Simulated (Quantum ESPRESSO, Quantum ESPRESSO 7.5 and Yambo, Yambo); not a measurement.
## SnS2 (P-3m1): Bethe-Salpeter spectra with Yambo

Aim: the absorption spectrum of SnS2 (P-3m1) with electron-hole interaction, and what each part of the kernel does.

Main program and level: Quantum ESPRESSO 7.5 and Yambo 5.3.0; PBE and many-body steps on it, plane waves.

### 1. The starting structure

The structure is trigonal, space group P-3m1 (No. 164). Conventional cell: a = 3.646 Å, b = 3.646 Å, c = 5.893 Å, α = 90.00°, β = 90.00°, γ = 120.00°. Nearest to Sn lie 6 S at 2.52 Å. Nearest to S lie 3 Sn at 2.52 Å. Farther neighbours and most contacts between anions are not listed.

Structure file:

```cif
data_structure
_symmetry_space_group_name_H-M 'P 1'
_symmetry_Int_Tables_number 1
_cell_length_a 3.6456
_cell_length_b 3.6456
_cell_length_c 5.8934
_cell_angle_alpha 90.000
_cell_angle_beta 90.000
_cell_angle_gamma 120.000
_cell_volume 67.83
loop_
_atom_site_label
_atom_site_type_symbol
_atom_site_fract_x
_atom_site_fract_y
_atom_site_fract_z
_atom_site_occupancy
Sn1 Sn 0.00000 0.00000 0.00000 1
S2 S 0.33333 0.66667 0.23465 1
S3 S 0.66667 0.33333 0.76535 1
```

The lattice is a measured one from papers, the positions are the Materials Project's; both are kept fixed.

### 2. Empty states on the mesh, 6×6×4 mesh, 176 bands

This step: Quantum ESPRESSO 7.5; DFT, PBE with spin-orbit coupling, plane waves, norm-conserving pseudopotentials.

The sums over transitions need many empty states on a uniform mesh; this step solves for them.

The input, pw.in:

```
&control
  calculation = 'nscf'
  prefix = 'x'
  outdir = 'o'
  pseudo_dir = 'pseudo'
/
&system
  ibrav = 0
  nat = 3
  ntyp = 2
  ecutwfc = 84.0
  nbnd = 176
  force_symmorphic = .true.
  noncolin = .true.
  lspinorb = .true.
/
&electrons
  conv_thr = 1e-9
  electron_maxstep = 80
  diago_full_acc = .true.
  diago_thr_init = 5e-6
/
ATOMIC_SPECIES
  Sn 118.71 Sn.upf
  S 32.06 S.upf
CELL_PARAMETERS angstrom
  3.6455998776 0.0000000284 0.0000000000
  -1.8227999634 3.1571820918 0.0000000000
  0.0000000000 0.0000000000 5.8934000000
ATOMIC_POSITIONS crystal
  Sn 0.0000000000 0.0000000000 0.0000000000
  S 0.3333333333 0.6666666667 0.2346534700
  S 0.6666666667 0.3333333333 0.7653465300
K_POINTS automatic
  6 6 4 0 0 0
```

Launch:

```bash
$ OMP_NUM_THREADS=1 mpirun -n 16 pw.x -nk 4 -in pw.in > pw.out
```

What it wrote:

```text
Program PWSCF v.7.5 starts

     This program is part of the open-source Quantum ESPRESSO suite
     for quantum simulation of materials; please cite
         "P. Giannozzi et al., J. Phys.:Condens. Matter 21 395502 (2009);
         "P. Giannozzi et al., J. Phys.:Condens. Matter 29 465901 (2017);
         "P. Giannozzi et al., J. Chem. Phys. 152 154105 (2020);
     in publications or presentations arising from this work. More details at

     Atomic positions and unit cell read from directory:
     o/x.save/

     Message from routine setup:
[...]
-121.4103-121.4103 -82.4679 -82.4679 -74.9093 -74.9093 -74.9031 -74.9031
[...]
[... 10 further rows ...]
    57.3368  57.3368  57.7745  57.7745  57.8026  57.8026  57.8216  57.8216
    57.9488  57.9488  58.6226  58.6226  59.4973  59.4973  59.6227  59.6229

          k =-0.0000 0.1925 0.0000 (  5917 PWs)   bands (ev):

     [... further k-points ...]

     highest occupied, lowest unoccupied level (ev):     7.4964    9.0455

     XML data file, pseudopotentials, collected wavefunctions

=------------------------------------------------------------------------------=
   JOB DONE.
=------------------------------------------------------------------------------=
```

Run time: 56 s. Hardware: 16 MPI ranks of Arm Neoverse V2, shared host; peak memory 1.6 GiB.

This step gave:

- gap: 1.549 eV
- k of the valence top: 0, 0, 0
- k of the conduction bottom: 0, -0.5, 0.25
- least direct gap: 2.056 eV
- k points computed: 24
- lowest point of the top converged band, above the valence top: 51.5774 eV

On this mesh the gap is 1.549 eV.

The density comes from a self-consistent run that is not shown, made with spin-orbit coupling and fully relativistic files.

### 3. Conversion and set-up

This step: Yambo 5.3.0; conversion and set-up on PBE with spin-orbit coupling, plane waves, norm-conserving pseudopotentials.

The states are converted to the many-body program's format and the q mesh is built.

Launch:

```bash
$ (cd o/x.save; p2y > p2y.log; mv SAVE ../..); yambo > setup.log
```

What it wrote:

```text
 Yambo, version 5.3.0

 [02] CORE Variables Setup
 =========================

  [02.01] Unit cells
  ==================

  Cell kind             :  HCP
  Atoms in the cell     :  Sn  S
  number of Sn atoms    :  1
  number of S  atoms    :  2

  List of atomic masses
  Mass of Sn    :  118.7100
  Mass of S     :  32.06000

  List of atomic coordinates    : [cc]
  Sn1       :  0.000000  0.000000  0.000000  order 1
  S1       : -0.313360E-7   3.97747      2.61332     order 2
  S2       :  3.444593  1.988737  8.523597  order 3

[...]
Q [ 1]         [rlu]:  0.000000  0.000000  0.000000
 Q [ 2]         [rlu]:  0.000000  0.000000  0.250000
 Q [ 3]         [rlu]:  0.000000  0.000000 -0.500000
[...]
Q [ 8]         [rlu]:  0.71465E-16  0.33333      0.25000
 Q [ 9]         [rlu]:  0.71465E-16  0.33333     -0.50000
 Q [10]         [rlu]: -0.10720E-15 -0.50000       0.0000
     [... 12 further rows ...]
 Q [23]         [rlu]:  0.71465E-16  0.33333     -0.25000
 Q [24]         [rlu]: -0.166667  0.500000 -0.250000

  [03.01] X indexes
  =================

   [03.01.01] Sigma indexes
   ========================

 [06] Game Over & Game summary
```

### 4. Screening and self-energy, 6×6×4 mesh, 176 bands, screening to 115.6 eV

Now the one-shot GW correction: screening in the RPA, then the self-energy of the levels asked for.

This step: G0W0 on PBE with spin-orbit coupling, plane waves, norm-conserving pseudopotentials.

The input, gw1.in:

```
HF_and_locXC
gw0
dyson
ppa
em1d
rim_cut
RandQpts= 1000000
RandGvec= 1 RL
EXXRLvcs= 84 Ry
VXCRLvcs= 336 Ry
Chimod= "HARTREE"
% BndsRnXp
 1 | 176 |
%
NGsBlkXp= 8.5 Ry
% LongDrXp
 1 | 1 | 1 |
%
% GbndRnge
 1 | 176 |
%
DysSolver= "n"
ExtendOut
PPAPntXp= 27.21138 eV
% QPkrange
 1 | 1 | 31 | 38 |
 11 | 11 | 31 | 38 |
%
```

Launch:

```bash
$ OMP_NUM_THREADS=2 mpirun -n 8 yambo -F gw1.in -J gw1 -C gw1 > gw1.log
```

What it wrote:

```text
 Yambo, version 5.3.0

 [02] CORE Variables Setup
 =========================

  [... cell, symmetries and grids as in the set-up ...]

  [02.05] Energies & Occupations
  ==============================

  [X] === General ===
  [X] Electronic Temperature                        :  0.000000  0.000000 [eV K]
  [X] Bosonic    Temperature                        :  0.000000  0.000000 [eV K]
  [X] Finite Temperature mode                       : no
  [X] El. density                                   :  0.50124E+24 [cm-3]
[...]
QP @ state[ 1 ] b range                          :   31   38
   QP @ state[ 2 ] K range                          :  11  11
   QP @ state[ 2 ] b range                          :   31   38
   GF energies kind                                 : Perdew, Burke & Ernzerhof(X)+Perdew, Burke & Ernzerhof(C)
   GF WF`s kind                                     : Perdew, Burke & Ernzerhof(X)+Perdew, Burke & Ernzerhof(C)
   Xs energies kind                                 : Perdew, Burke & Ernzerhof(X)+Perdew, Burke & Ernzerhof(C)
   Xs WF`s kind                                     : Perdew, Burke & Ernzerhof(X)+Perdew, Burke & Ernzerhof(C)

 [11] Game Over & Game summary
```

Numbers from this step:

```yaml
g0w0_gap_on_the_points_computed: 2.671 eV
starting_gap_on_the_mesh: 1.549 eV
k_of_the_valence_top: 0, 0, 0
k_of_the_conduction_bottom: 0, -0.5, 0.25
least_direct_g0w0_gap_on_the_computed_points: 3.163 eV
```

The gap on the mesh goes from 1.55 eV to 2.67 eV, a correction of +1.12 eV.

The gap opens by 1.122 eV; the next steps shift the empty bands rigidly by 1.148 eV, the correction at the start's least direct gap.

### 5. Excitons

Optical absorption needs the electron-hole interaction, solved here in a basis of vertical transitions on the mesh.

This step: Bethe-Salpeter equation on PBE with a scissors shift with spin-orbit coupling, plane waves, norm-conserving pseudopotentials.

The input, bse3.in:

```
optics
bss
bse
em1s
dipoles
rim_cut
RandQpts= 1000000
RandGvec= 1 RL
Chimod= "HARTREE"
BSKmod= "SEX"
BSEmod= "resonant"
BSSmod= "d"
BSENGexx= 30 Ry
BSENGBlk= 6 Ry
% BSEQptR
 1 | 1 |
%
% BSEBands
 31 | 40 |
%
% BEnRange
 0 | 8 | eV
%
% BDmRange
 0.1 | 0.1 | eV
%
BEnSteps= 161
% BLongDir
 1 | 0 | 0 |
%
% BndsRnXs
 1 | 100 |
%
NGsBlkXs= 6 Ry
% LongDrXs
 1 | 1 | 1 |
%
% KfnQP_E
 1.148 | 1.0 | 1.0 |
%
WRbsWF
```

Launch:

```bash
$ OMP_NUM_THREADS=2 mpirun -n 8 yambo -F bse3.in -J bse3 -C bse3 > bse3.log
```

What it wrote:

```text
 Yambo, version 5.3.0

 [02] CORE Variables Setup
 =========================

  [... cell, symmetries and grids as in the set-up ...]

  [02.05] Energies & Occupations
  ==============================

  [X] === General ===
  [X] Electronic Temperature                        :  0.000000  0.000000 [eV K]
  [X] Bosonic    Temperature                        :  0.000000  0.000000 [eV K]
  [X] Finite Temperature mode                       : no
  [X] El. density                                   :  0.50124E+24 [cm-3]
  [X] Fermi Level                                   :  7.496435 [eV]

  [X] === Gaps and Widths ===
  [X] Conduction Band Min                           :  1.549087 [eV]
  [X] Valence Band Max                              :  0.000000 [eV]
  [X] Filled Bands                                  :   34
  [X] Empty Bands                                   :   35  176
  [X] Direct Gap                                    :  2.055642 [eV]
  [X] Direct Gap localized at k                     :  1
  [X] Indirect Gap                                  :  1.549087 [eV]
  [X] Indirect Gap between kpts                     :   1  11
  [X] Last valence band width                       :  1.228953 [eV]
  [X] 1st conduction band width                     :  1.798020 [eV]

 [03] Transferred momenta grid and indexing
 ==========================================

 [BZ sampling] Q-grid is User defined and/or read from the database

 IBZ Q-points                                      :  24
 BZ  Q-points                                      :  144

 K/Q-points units:
 rlu = crystal or reduced units; cc = cartesian coordinates; iku = interal k-units

 Q [ 1]         [rlu]:  0.000000  0.000000  0.000000
 Q [ 2]         [rlu]:  0.000000  0.000000  0.250000
 Q [ 3]         [rlu]:  0.000000  0.000000 -0.500000
 Q [ 4]         [rlu]:  0.35732E-16  0.16667       0.0000
 Q [ 5]         [rlu]:  0.35732E-16  0.16667      0.25000
 Q [ 6]         [rlu]:  0.35732E-16  0.16667     -0.50000
 Q [ 7]         [rlu]:  0.71465E-16  0.33333       0.0000
 Q [ 8]         [rlu]:  0.71465E-16  0.33333      0.25000
 Q [ 9]         [rlu]:  0.71465E-16  0.33333     -0.50000
 Q [10]         [rlu]: -0.10720E-15 -0.50000       0.0000
     [... 12 further rows ...]
 Q [23]         [rlu]:  0.71465E-16  0.33333     -0.25000
 Q [24]         [rlu]: -0.166667  0.500000 -0.250000

  [03.01] X + BSE indexes
  =======================

   [03.01.01] Sigma indexes
   ========================

 [04] Coloumb potential Random Integration (RIM)
 ===============================================

  [04.01] RIM initialization
  ==========================

  * Diagonal components only detected *

  8 x (sBL volume)        :  0.030105 [a.u.]
  sBZ random points       :  1000000
  Points outside the sBZ  :   7994252
  RL volume               :  0.541887 [a.u.]
  Integrated volume       :  0.542276 [a.u.]

  [04.02] RIM integrals
  =====================

  Gamma point sphere radius             :  0.056428 [a.u.]
  Points outside the sphere             :   799564
  [Int_sBZ(q=0) 1/q^2]*(Vol_sBZ)^(-1/3) =:  7.694904
                                 should be <:  7.795600

  Summary of Coulomb integrals for non-metallic bands |Q|[au] RIM/Bare

  Q [1] 0.100000E-4 0.987083 * Q [2] 0.141044 0.996025
  Q [4] 0.175521 1.084584 * Q [5] 0.225169 1.046747
  Q [22] 0.225169 1.045646 * Q [3] 0.282088 1.005469
  Q [13] 0.304012 1.029769 * Q [6] 0.332237 1.012107
  Q [14] 0.335137 1.022835 * Q [7] 0.351043 1.022292
  Q [8] 0.378318 1.018179 * Q [23] 0.378318 1.017783
[...]
Q [18] 0.543349 1.008046 * Q [11] 0.545127 1.009157
  Q [12] 0.597364 1.006694 * Q [19] 0.608024 1.008026
  Q [20] 0.624169 1.007494 * Q [21] 0.670274 1.005910

 [05] External/Internal QP corrections
 =====================================

 [QP_apply] Action to be applied: USER defined scissor

  [05.01]  QP corrections report
  ==============================

  [K+QP] === General ===
  [K+QP] Electronic Temperature                     :  0.000000  0.000000 [eV K]
[...]
[K+QP] Indirect Gap between kpts                  :   1  11
  [K+QP] Last valence band width                    :  1.228953 [eV]
  [K+QP] 1st conduction band width                  :  1.798020 [eV]

  [coarse-grid] Minimum Bare Gap        [ev]:  1.549087
  [coarse-grid] Minimum Gap Correction  [ev]:  1.148000

  Eqp @ K [ 1]
  -128.9068 -128.9068  -89.9643  -89.9643  -82.4057  -82.4057  -82.3995  -82.3995
  -21.63908 -21.63908 -21.61603 -21.61603 -20.63092 -20.63092 -20.58497 -20.58497
  -20.57325 -20.57325 -14.19207 -14.19207 -11.90112 -11.90112  -5.34676  -5.34676
  -1.041888 -1.041888 -0.873346 -0.873346 -0.610465 -0.610465 -0.570693 -0.570693
  -0.19830E-10   0.0000       3.2036       3.2036       4.5420       4.5420       6.2198       6.2198
    6.58761   6.58761   9.97529   9.97529  10.37717  10.37717  10.38796  10.38796
[...]
Eqp @ K [ 2]
[...]
Eqp @ K [ 3]
[...]
Eqp @ K [ 4]
[...]
Eqp @ K [ 5]
[...]
Eqp @ K [ 6]
[...]
Eqp @ K [ 7]
[...]
Eqp @ K [ 8]
[...]
Eqp @ K [ 9]
[...]
-21.64809 -21.64809 -21.61350 -21.61350 -20.65274 -20.65274 -20.59314 -20.59314
     [... 117 further rows ...]
   16.20036  16.20036  16.89056  16.89056  17.71780  17.71780  18.32938  18.32938
   18.88597  18.88597  19.95836  19.95836  21.06467  21.06467  21.35727  21.35727

 [06] Dipoles
 ============

  [06.01] Setup: observables and procedures
  =========================================

  [WARNING] [x,Vnl] slows the Dipoles computation. To neglect it rename the ns.kb_pp file

  [WARNING] [r,Vnl^pseudo] included in position and velocity dipoles.

  [WARNING] In case H contains other non local terms, these are neglected

 [07] Static Dielectric Matrix
 =============================

 [SLK-Inversion]  Pools        :  2
 [SLK-Inversion]  BLACS grid   :  2  2

 [WR./bse3//ndb.em1s]------------------------------------------------------------
  Brillouin Zone Q/K grids (IBZ/BZ)                :   24  144   24  144
  RL vectors                                       :   7307 [WF]
  Coulomb cutoff potential                         : none
  Electronic Temperature                           :  0.000000 [K]
  Bosonic    Temperature                           :  0.000000 [K]
  Static diel. fun.  energies                      : Perdew, Burke & Ernzerhof(X)+Perdew, Burke & Ernzerhof(C)
  wavefunctions                                    : Perdew, Burke & Ernzerhof(X)+Perdew, Burke & Ernzerhof(C)
  Global Gauge                                     : length
  X matrix size                                    :  123
  X band range                                     :    1  100
  X e/h energy range                               : -1.000000 -1.000000 [eV]
  X Time ordering                                  : T
  X Hxc Kernel                                     : HARTREE
  X Drude frequency                                :  0.000000  0.000000
  X poles                                          :  100.0000 [o/o]
  RL vectors in the sum                            :   7307
  [r,Vnl] included                                 : yes
  Field direction                                  :  0.577350E-5  0.577350E-5  0.577350E-5
  BZ energy Double Grid                            : no
  BZ energy DbGd points                            : 0
  BZ Q point size factor                           : -1.000000
  X Optical Averaged directions                    : none

 [08] Bethe Salpeter Equation driver
 ===================================

  [08.01] Bethe Salpeter Equation @q1
  ===================================

   [08.01.01] Transition pre-analysis @q1
   ======================================

   [08.01.02] Transition Groups build-up @q1
   =========================================

   [BSK] Transition groups (total):   96
   [BSK] Size (resonant):   3456
   [BSK]         (total):   3456
   [BSK] N. of matrices :  1

   [08.01.03] Loading Dipoles @q1
   ==============================

   [08.01.04] Independent Particles properties @q1
   ===============================================

   ==========================================================

   [BSE] Exchange components :  1267
   [BSE] Correlation components :   123   615

    [08.01.05.01] Screened interaction header I/O
    =============================================

    [08.01.05.02] Main kernel loop
    ==============================

    [08.01.05.03] Wave-Function Phases
    ==================================

    [BSE] WF phases found       :  51.04167 [o/o]

   [08.01.06] BSE solver(s) @q1
   ============================

   [SLK-Digonalization]  Pools        :  2
   [SLK-Digonalization]  BLACS grid   :  2  2

   [08.01.07] Diago Solver @q1
   ===========================

 [11] Game Over & Game summary
```

Numbers from this step:

```
transitions in the window                                      : 3456
direct gap of the transition levels                            : 3.204 eV
lowest state                                                   : 2.776 eV
first strong exciton (over a fiftieth of the strongest listed) : 2.942 eV
binding of the lowest state below the direct gap               : 0.4273 eV
Coulomb term of one mesh cell                                  : 0.2863 eV
```

The binding is 1.5 times the screened Coulomb term of one mesh cell (0.29 eV), so it is not shown settled.

The lowest state lies at 2.776 eV, 0.427 eV under the direct gap.

Lines within 3 meV are set at the lowest of them, and the highest group, which the list may cut short, is left out. Lines of the exciton spectrum (strongest = 100):

```
position (eV)  lines merged  strength, relative
        2.776             2                 0.0
        2.780             2                 0.0
        2.785             2                 0.0
        2.816             3                 0.0
        2.824             1                 0.0
        2.845             2                 0.3
        2.935             9                 100
        2.964             1                 0.0
```

The ε₂ has structure finer than the step of the table below, so its rows give means over 0.2 eV, whole bins alone (the curve runs from 0 to 8 eV). Peaks (eV: height): BSE 4.70: 8.23, 5.45: 20.8, 5.75: 15.7, 7.05: 6.12; no electron-hole interaction 5.15: 5.85, 6.25: 15.5, 7.40: 6.67, 7.85: 7.25.

Field along x; broadening 0.1 eV; transition window only. Limits: finite bands, cutoff and mesh; exciton not shown settled in the k mesh. ε₂ against photon energy; means over each step:

```
photon energy (eV)     BSE  no electron-hole interaction
               0.2  0.0311                        0.0247
               0.4  0.0340                        0.0267
               0.6  0.0372                        0.0289
               0.8  0.0411                        0.0315
               1.0  0.0456                        0.0345
               1.2  0.0510                        0.0380
               1.4  0.0576                        0.0422
               1.6  0.0659                        0.0471
               1.8  0.0765                        0.0533
               2.0  0.0907                        0.0610
               2.2   0.111                        0.0711
               2.4   0.143                        0.0851
               2.6   0.203                         0.106
               2.8   0.374                         0.143
               3.0   0.997                         0.242
               3.2    1.66                         0.632
               3.4    2.27                         0.704
               3.6    1.73                          1.45
               3.8    1.74                          2.34
               4.0    2.61                          1.43
               4.2    2.49                          2.16
               4.4    2.79                          1.81
               4.6    5.88                          1.79
               4.8    6.50                          2.75
               5.0    3.70                          4.08
               5.2    4.82                          4.73
               5.4    15.3                          2.61
               5.6    14.2                          3.03
               5.8    12.7                          7.45
               6.0    6.29                          10.1
               6.2    4.40                          14.2
               6.4    3.91                          9.90
               6.6    2.89                          9.10
               6.8    3.61                          5.02
               7.0    5.48                          3.08
               7.2    3.99                          4.37
               7.4    4.12                          6.15
               7.6    4.02                          4.52
               7.8    2.14                          6.64
```

(Part 1 of 3 ends here.)

[Paths, hosts, dates, memory and timing lines, banners, echoed tables and standing remarks are left out of the program output.]

[Logs are printed without paths, hosts, clocks, repeated set-up lines and the standing remarks that a program may print on its own settings, such as how far it seeks lower states.]

[Runs of the session that timed out or met a known fault of the program may be left out.]

[Hosts, paths, dates, database ids (printed as entryN), source tags and the programs' standing remarks are cut or masked in the printed files.]
